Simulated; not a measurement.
**Predicting a coupling of Ta2NiO6 from a short series in U**

How does one exchange coupling of Ta2NiO6 follow the Hubbard U? One row of the series is withheld as a test of the fit.

Method: PBEsol with U = 6 eV on Ni d; plane-wave spin-polarised DFT, collinear, default PAW files, exchange couplings from one run's states.

In doubt: couplings from runs with rigid moments are approximate, which bears on exchange couplings and what follows from them.

### Step 1. Starting point

It takes space group P4_2/mnm (No. 136, tetragonal). The conventional cell has a = 4.722 Å, b = 4.722 Å, c = 9.150 Å, α = 90.00°, β = 90.00°, γ = 90.00°. Ta has 6 O at 1.98 to 2.01 Å nearest. Nearest to Ni lie 6 O at 2.05 to 2.08 Å. O has 2 Ta at 2.01 Å and 1 Ni at 2.05 Å nearest. Nearest to O lie 2 Ta at 1.98 to 1.99 Å and 1 Ni at 2.08 Å. Farther neighbours and most contacts between anions are not listed.

### Step 2. The reference run

Contents of input.yaml:

```yaml
crystal:
  lattice:
    - [4.7219, 0.0, 0.0]
    - [0.0, 9.4438, 0.0]
    - [0.0, 0.0, 9.15]
  atoms:
    - { symbol: Ta, position: [0.0, 0.0, 0.3316] }
    - { symbol: Ta, position: [0.0, 0.5, 0.3316] }
    - { symbol: Ta, position: [0.5, 0.25, 0.8316] }
    - { symbol: Ta, position: [0.5, 0.75, 0.8316] }
    - { symbol: Ta, position: [0.5, 0.25, 0.1684] }
    - { symbol: Ta, position: [0.5, 0.75, 0.1684] }
    - { symbol: Ta, position: [0.0, 0.0, 0.6684] }
    - { symbol: Ta, position: [0.0, 0.5, 0.6684] }
    - { symbol: Ni, position: [0.0, 0.0, 0.0], spin: 1.7 }
    - { symbol: Ni, position: [0.0, 0.5, 0.0], spin: -1.7 }
    - { symbol: Ni, position: [0.5, 0.25, 0.5], spin: 1.7 }
    - { symbol: Ni, position: [0.5, 0.75, 0.5], spin: -1.7 }
    - { symbol: O, position: [0.307, 0.1535, 0.0] }
    - { symbol: O, position: [0.307, 0.6535, 0.0] }
    - { symbol: O, position: [0.193, 0.4035, 0.5] }
    - { symbol: O, position: [0.193, 0.9035, 0.5] }
    - { symbol: O, position: [0.693, 0.3465, 0.0] }
    - { symbol: O, position: [0.693, 0.8465, 0.0] }
    - { symbol: O, position: [0.807, 0.0965, 0.5] }
    - { symbol: O, position: [0.807, 0.5965, 0.5] }
    - { symbol: O, position: [0.297, 0.1485, 0.327] }
    - { symbol: O, position: [0.297, 0.6485, 0.327] }
    - { symbol: O, position: [0.203, 0.3985, 0.827] }
    - { symbol: O, position: [0.203, 0.8985, 0.827] }
    - { symbol: O, position: [0.703, 0.3515, 0.327] }
    - { symbol: O, position: [0.703, 0.8515, 0.327] }
    - { symbol: O, position: [0.797, 0.1015, 0.827] }
    - { symbol: O, position: [0.797, 0.6015, 0.827] }
    - { symbol: O, position: [0.797, 0.1015, 0.173] }
    - { symbol: O, position: [0.797, 0.6015, 0.173] }
    - { symbol: O, position: [0.703, 0.3515, 0.673] }
    - { symbol: O, position: [0.703, 0.8515, 0.673] }
    - { symbol: O, position: [0.203, 0.3985, 0.173] }
    - { symbol: O, position: [0.203, 0.8985, 0.173] }
    - { symbol: O, position: [0.297, 0.1485, 0.673] }
    - { symbol: O, position: [0.297, 0.6485, 0.673] }
magnetization:
  spin_polarized: true
kpoints:
  mp_grid: { grid: [6, 3, 4] }
  band_path:
    path:
      - [0.0, 0.0, 0.0]
      - [0.5, 0.0, 0.0]
      - [0.5, 0.5, 0.0]
      - [0.0, 0.0, 0.0]
      - [0.0, 0.0, 0.5]
      - [0.5, 0.5, 0.5]
      - [0.0, 0.5, 0.0]
    npoints: 11
hamiltonian:
  xc: pbesol
  hubbard:
    sites: [{ species: Ni, l: d, u_eff: 6.0, starting_ns: occupation_matrices }]
scf:
  occupations: { method: fermi_dirac, width: 0.1 }
  lower_state_search: "off"
output:
  write_bands: true
  eigenstates:
    nscf_kmesh: { grid: [6, 3, 4] }
    top_band: c240
    exchange_couplings: { magnetic: [{ species: Ni }], moments: rigid }
checkpoint:
  read: ground.run
```

Launch:

```bash
$ dft run input.yaml --threads 32 --pin off --max-ram 143360MiB --backend cuda --events-out ev --progress --plain --runs-dir out
```

Numbers of over 12 decimals in the logs are rounded to 6 here.

Log:

```text
Warning: checkpoint.read: this deck types DFT+U occupations (hamiltonian.hubbard.sites[].starting_ns) that are not shown to be those of the saved run. The run lays them and its moments on the saved charge alone, without the saved matrices and orbitals. Where it can, it adopts starting moments for atoms that the deck gives none. It can end on another state than the saved one. A deck that types no starting_ns takes the saved state as far as its other differences allow
[...]
k-point 23 ↓: bands = ["-93.7306", "-93.7306", "-91.5465", "-91.5465", "-57.9503", "-57.9503", "-57.9492", "-57.9492", "-57.9390", "-57.9390", "-57.9378", "-57.9378", "-54.3426", "-54.3426", "-54.2222", "-54.2222", "-54.1592", "-54.1592", "-52.1632", "-52.1632", "-52.0838", "-52.0838", "-52.0757", "-52.0757", "-24.7634", "-24.7634", "-24.7589", "-24.7589", "-24.5683", "-24.5683", "-24.5508", "-24.5508", "-24.5481", [...]
Occupation matrices written to <dir>
[key lines of the parts left out:]
SCF converged after 15 iterations
```

The job ended after 17 s (1 × NVIDIA GB200 with 32 threads of Arm Neoverse V2, shared host; peak memory 3.9 GiB; 3.5 min of CPU time).

The state is antiferromagnetic, the couplings are taken by the formula for rigid moments, and E = −Σ J_ij e_i·e_j over ordered pairs of unit vectors. The series follows the Ni–Ni pairs at 6.68 Å that are the strongest in this run (other pairs at that distance have 0.0804 to 0.0804 meV and are not followed). The other runs read the same saved state with another U_eff and converge it again.

### Step 3. The series

| U (eV) | J (meV) | mean-field temperature (K) | largest moment (μB) | cheapest rotation on the mesh | gap |
| --- | --- | --- | --- | --- | --- |
| 0 | -4.605 | 73.6 | 1.52 | negative | open |
| 3.6 | ? | ? | ? | ? | ? |
| 6 | -1.274 | 20.4 | 1.69 | negative | open |
| 8.4 | -0.7964 | 12.8 | 1.74 | negative | open |

The cheapest rotation is the lowest energy of a small turn of the moments; a negative one marks a state that is not the lowest by its couplings. Wanted: J at U = 3.6 eV.

### Step 4. The fit

As a first guess: antiferromagnetic exchange by virtual hops, direct or through an anion, goes as t²/(U + Δ) in its simplest form, with a hopping t and an offset Δ that U does not change. Then 1/|J| is a straight line in U: 1/|J| = a + b U.

| x = U | y = 1/\|J\| | x − x̄ | y − ȳ | fit |
| --- | --- | --- | --- | --- |
| 0 | 0.2172 | -4.8 | -0.535 | 0.1859 |
| 6 | 0.7849 | 1.20 | 0.0324 | 0.8942 |
| 8.4 | 1.256 | 3.60 | 0.503 | 1.178 |

With x̄ = 4.8 and ȳ = 0.7526, least squares gives b = Σ(x − x̄)(y − ȳ)/Σ(x − x̄)² = 0.1181 and a = ȳ − b x̄ = 0.1859. At x = 3.6 the line gives y = 0.6109, so J = -1.64 meV.

### Step 5. Results

| Item | Value |
| --- | --- |
| J predicted by the fit | -1.64 meV |
| J of the withheld run | -2.07 meV |
| mean-field temperature of the withheld run | 33.2 K |
| largest moment of the withheld run | 1.63 μB |
| its cheapest rotation and gap | negative, open |

The fit predicts -1.64 meV, and the withheld run gave -2.07 meV: a miss of 21 %. The line holds the rows used within 17 % of J, so the simple law is only rough over this range. No offset Δ is read from this fit. In 4 of the 4 runs the program gave no Tyablikov temperature (state not lowest). In every row the state is not the lowest by its own couplings, so another order may lie lower. Where the cheapest rotation is negative the state is not the lowest by its own couplings, or nearly so, and the mean-field temperature can be that of another order; the fit is made on J alone.

To bear in mind: Couplings at rigid moments can miss size and sign. Temperatures are mean-field values for classical spins, which lie above the model's own transition. Against total energies, these couplings put the other orders at 4.2 meV («antiferro +−», self-consistent 4.0), 4.7 meV («antiferro q=(0,0,1/2) +−+−», self-consistent 4.1), 5.3 meV («ferro ++», self-consistent 4.2) and 4.8 meV («antiferro q=(1/2,1/2,0) +−+−», self-consistent 4.3) a magnetic atom above «antiferro q=(0,1/2,0) +−+−» (free energies at a smearing of 0.1 eV; pairs out to 10.6 Å, the last 1 Å of which moves the sums by up to 0.0046 meV; q in fractions of the reciprocal vectors of the smallest cell). The cell is a database entry; whether it is the phase that this substance takes at low temperature was not checked, so the results belong to this structure alone. The program's own search for lower states was off in the run that this rests on.

[Logs and program files are shortened in this print: banners, set-up blocks, solver, clock and traceback lines can be left out without a mark of their own.]

[Logs are printed without paths, hosts, clocks, repeated set-up lines and the standing remarks that a program may print on its own settings, such as how far it seeks lower states.]

[Hosts, paths, dates, database ids (printed as entryN), source tags and the programs' standing remarks are cut or masked in the printed files.]

[Where a cell is said to come from a database of computed structures, the database is the Materials Project.]
